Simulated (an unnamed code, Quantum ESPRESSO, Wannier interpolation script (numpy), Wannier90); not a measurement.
# Berry curvature and Hall response of TiAu, part 3 of 3

Wanted: a Wannier model of TiAu with spin–orbit coupling, checked against the run, and its Hall response.

unnamed code; PBE, plane waves, spinors with spin–orbit coupling; Wannier interpolation.

So far. Step 4 (Interpolation on dense meshes): On the meshes from coarse to fine the spin Hall component z:xy at 100 K reads -19, -78 and 0 (hbar/e) S/cm. The value is small, and the last step changes it by about 78.

### Step 5. Another try

Level of this step: Wannier interpolation of PBE plane-wave DFT on spinors with spin-orbit coupling, norm-conserving fully relativistic potentials; rigid bands, intrinsic parts; majority spin along the axis (Wannier interpolation script (numpy)).

One choice of the model is changed to see whether the results hang on it: no averaging over the point group.

berry.in reads:

```
seed = w
model = projections
fermi_energy = 17.74412
temperature = 100
threads = 4
electrons = 30
moments = -0.000 -0.000 0.637  -0.000 0.000 0.637  0.000 -0.000 0.027  0.000 0.000 0.027
meshes = 9 12 9
outer_window = 8.76 55.17
frozen_window = 8.76 19.74
subspace_iterations = 15
spread_steps = 150
start = atomic
l_leaves_out = 3 4 9 10  # p shells of the metals
broadening = 0.1
symmetrise = false
reduce_mesh = false
bands_file = bands.tsv
path = 0 0 0  0.5 0 0  0.5 0.5 0  0 0.5 0  0 0 0  0 0 0.5
check_window = 1.5
```

Run with:

```bash
> python berry.py berry.in
```

Log:

```text
Wannier interpolation of Berry-phase quantities

 bands 168, functions 72, k-points 36 (3 4 3), neighbours 6
 states in the outer window: 130 to 135; frozen: 37 to 42
 subspace: Omega_I = 57.2821 A^2 after 15 iterations; least singular value of the projections 6.05e-02; spread descent 150 steps; share on the trial orbitals 0.9872
 total spread 73.6195 A^2
   n      centre (A)                     spread (A^2)
   1    1.4692   -0.6320    4.3492     1.2400
   2    0.7378   -0.4955    4.4004     1.2423
   3    3.1844    0.6633    0.6266     1.2374
   4    3.9226    0.3787    0.5136     1.2091
   5    1.6099   -0.0332    3.4920     1.1683
   6    0.6612   -0.0173    3.5148     1.1676
[...]
sums are averaged over 1 operations of the point group (0 with time reversal)
 Fermi level of the model for 30 electrons at 100 K: 17.7215 eV (-23 meV from the typed one)

 bands on the path within 1.5 eV of the Fermi level: miss against the run's own, r.m.s. 8.5 meV, largest 42 meV (1801 levels)
 model ready after 51 s

 anomalous Hall conductivity at the Fermi level (S/cm)
   mesh            T = 0: yz          zx          xy    |  T: yz          zx          xy       seconds   points summed
    9   12    9       -313.8       -20.6      -304.6  |      -177.2       -53.7        14.6       4.3       972
 mesh 9 12 9: spin Hall z:xy x:yz y:zx     -20.0    -134.9     125.7; orbital    2255.5    1583.0    1669.4; Nernst  -0.361  -0.087   0.094
 largest part removed by the averaging on the shifted mesh 9 12 9 (noise of model and mesh): ahc 0, shc 0, ohc 0

 at the Fermi level, T = 100 K: states below 30.044, density of states 3.022 /eV a cell
 anomalous Nernst conductivity yz zx xy (A/(m K)):    -0.361    -0.087     0.094
 plasma energies xx yy zz (eV):    2.612    4.599    2.751
 spin moment of the model (muB):   -0.001    0.001    1.832
 orbital moment about the atoms (muB):  -0.0007   0.0009   0.0183
 spin Hall conductivity ((hbar/e) S/cm); rows current, columns field
   x      -230.5      -80.9       56.8
           375.2      531.3     -134.9
           209.0     -174.1       60.8
   y        59.0       69.0     -180.6
          -132.4       25.2        5.6
           125.7        3.9       -7.4
   z        -3.3      -20.0      -44.6
           127.0        7.3       22.8
            58.0       52.5        1.6
 orbital (atom-centred) Hall conductivity ((hbar/e) S/cm); rows current, columns field
   x      -118.0       16.3      -11.8
           502.2      129.1     1583.0
           683.3    -1762.2       20.1
   y      1400.5     -285.8    -2448.8
             8.1        0.5       11.2
          1669.4      -11.5       25.4
   z      1909.6     2255.5      -33.9
         -2116.6      -13.3       32.4
           130.1       -8.5        1.7
 Berry curvature dipole D_ab:   0.1777  -0.2375  -0.4565   0.1874  -0.6370  -0.0473  -0.1033   0.0249  -0.1960

[...]
done after 55 s
```

The job ended after 56 s (4 threads of Arm Neoverse V1, shared host; peak memory 0.86 GiB; 75 s of CPU time).

Numbers from this step:

```
gauge-invariant spread                             : 57.28 Å²
miss along the path near the Fermi energy, r.m.s.  : 0.008451 eV
miss along the path near the Fermi energy, largest : 0.04226 eV
total spread                                       : 73.62 Å²
```

On the same mesh the Hall value goes from 24.8 to 14.6 S/cm, a change of 41 %, so this choice matters. The Nernst value goes from -0.16 to 0.094 A/(m K).

### Step 6. A variant

One choice of the model is changed to see whether the results hang on it: a long subspace iteration.

Changes to berry.in since step 5:

```diff
@@ -7,6 +7,6 @@
 moments = -0.000 -0.000 0.637  -0.000 0.000 0.637  0.000 -0.000 0.027  0.000 0.000 0.027
-meshes = 9 12 9
+meshes = 9 12 9  18 24 18
+reduce_mesh = true
 outer_window = 8.76 55.17
 frozen_window = 8.76 19.74
-subspace_iterations = 15
 spread_steps = 150
@@ -15,4 +15,3 @@
 broadening = 0.1
-symmetrise = false
-reduce_mesh = false
+subspace_iterations = 120
 bands_file = bands.tsv
```

Run with:

```bash
> python berry.py berry.in
```

Log:

```text
Wannier interpolation of Berry-phase quantities

 bands 168, functions 72, k-points 36 (3 4 3), neighbours 6
 states in the outer window: 130 to 135; frozen: 37 to 42
 subspace: Omega_I = 57.1552 A^2 after 120 iterations; least singular value of the projections 6.02e-02; spread descent 150 steps; share on the trial orbitals 0.9837
 total spread 72.1973 A^2
   n      centre (A)                     spread (A^2)
   1    1.1440   -0.7367    4.2679     1.1702
   2    1.0856   -0.7680    4.4315     1.2471
   3    3.4515    0.7371    0.6778     1.1700
   4    3.5215    0.7680    0.5156     1.2473
   5    1.1481   -0.0003    3.1114     1.2097
   6    0.5758   -0.0018    3.4327     1.1806
[...]
sums are averaged over 8 operations of the point group (4 with time reversal)
 Fermi level of the model for 30 electrons at 100 K: 17.7136 eV (-30 meV from the typed one)

 bands on the path within 1.5 eV of the Fermi level: miss against the run's own, r.m.s. 9.1 meV, largest 64 meV (1796 levels)
 model ready after 91 s

 anomalous Hall conductivity at the Fermi level (S/cm)
   mesh            T = 0: yz          zx          xy    |  T: yz          zx          xy       seconds   points summed
    9   12    9          0.0         0.0       201.1  |         0.0         0.0       132.7       4.4       972
   18   24   18          0.0         0.0       172.5  |         0.0         0.0       195.8       9.8      2304
 mesh 9 12 9: spin Hall z:xy x:yz y:zx       1.3    -133.3      72.7; orbital    2325.9    1561.4    1644.3; Nernst   0.000   0.000   0.574
 mesh 18 24 18: spin Hall z:xy x:yz y:zx     -89.8    -109.8      41.9; orbital    2370.5    1389.7    1623.3; Nernst   0.000   0.000  -1.192
 largest part removed by the averaging on the shifted mesh 9 12 9 (noise of model and mesh): ahc 70, shc 1076, ohc 1664

 at the Fermi level, T = 100 K: states below 29.971, density of states 3.127 /eV a cell
 anomalous Nernst conductivity yz zx xy (A/(m K)):     0.000     0.000    -1.192
 plasma energies xx yy zz (eV):    2.852    4.258    2.977
 spin moment of the model (muB):    0.000    0.000    1.803
 orbital moment about the atoms (muB):   0.0000   0.0000   0.0186
 spin Hall conductivity ((hbar/e) S/cm); rows current, columns field
   x         0.0        0.0        0.0
             0.0        0.0     -109.8
             0.0     -148.3        0.0
   y         0.0        0.0      431.7
             0.0        0.0        0.0
            41.9        0.0        0.0
   z         0.0      -89.8        0.0
           208.2        0.0        0.0
             0.0        0.0        0.0
 orbital (atom-centred) Hall conductivity ((hbar/e) S/cm); rows current, columns field
   x         0.0        0.0        0.0
             0.0        0.0     1389.7
             0.0    -1802.6        0.0
   y         0.0        0.0    -2299.8
             0.0        0.0        0.0
          1623.3        0.0        0.0
   z         0.0     2370.5        0.0
         -2217.7        0.0        0.0
             0.0        0.0        0.0
[...]
done after 105 s
```

It took 1.8 min on 4 threads; peak memory 0.83 GiB.

Read from the output:

```
gauge-invariant spread                             : 57.16 Å²
miss along the path near the Fermi energy, r.m.s.  : 0.009082 eV
miss along the path near the Fermi energy, largest : 0.06413 eV
total spread                                       : 72.20 Å²
```

On the same mesh the Hall value goes from 41.4 to 196 S/cm, a change of 373 %, so this choice matters. The Nernst value goes from 1.0 to -1.2 A/(m K).

### Step 7. Outcome

```
state                                                     : ferromagnetic
anomalous Hall conductivity at 100 K (yz, zx, xy)         : 0, 0, 42 S/cm
anomalous Nernst conductivity at 100 K                    : 0, 0, -0.09 A/(m K), in doubt
spin Hall conductivity z:xy (spin:current,field) at 100 K : 0 (hbar/e) S/cm
Wannier functions                                         : 72, miss along the path 8.4 meV r.m.s. near the Fermi energy
```

What this shows: At 100 K the intrinsic Hall conductivity along the spin axis is 42 S/cm (in doubt, see below). The spin Hall conductivity z:xy is 0 (hbar/e) S/cm (in doubt, see below). Within ±1.0 eV this spin Hall component is largest in size, about 590, with the Fermi energy shifted by 0.25 eV, and it changes sign in that range; away from zero shift the mesh wasn't checked. In doubt: the Hall value (on the coarsest mesh the averaging over the point group removed a part that isn't small against it; on a common mesh another Wannier model of this state gives 196 against 41.4 for one component), the Nernst value (not converged in the mesh) and the spin Hall value (not converged in the mesh; on the coarsest mesh the averaging over the point group removed a part that isn't small against it). A shift of the Fermi energy by ±0.1 eV moves the largest component between -360 and 49.9 S/cm, so doping, disorder or another functional can change it much. The curvature on the map reaches about 84 Å². The search found 4 touching points with a Chern number within 0.2 eV of the Fermi energy; their charges sum to +0. In the results only the spin Hall component with the spin along the moments is given; where spin–orbit splittings are small, it also hangs on the damping of close pairs (0.02 eV here). Only the intrinsic part is computed; wherever there are carriers, scattering adds side-jump and skew parts of either sign. The typed magnetic state was kept; it was not shown to be the lowest, and a real sample may order otherwise. The cell comes from a database of computed structures and need not be a phase that has been made.

[Logs and program files are shortened in this print: banners, set-up blocks, solver, clock and traceback lines can be left out without a mark of their own.]

[Logs are printed without paths, hosts, clocks, repeated set-up lines and the standing remarks that a program may print on its own settings, such as how far it seeks lower states.]

[Hosts, paths, dates, database ids (printed as entryN), source tags and the programs' standing remarks are cut or masked in the printed files.]

[Where a cell is said to come from a database of computed structures, the database is the Materials Project.]

[Lattice constants of own cells that a recipe calls measured were typed without a cited source.]

[This study's Quantum ESPRESSO runs used version 7.5.]
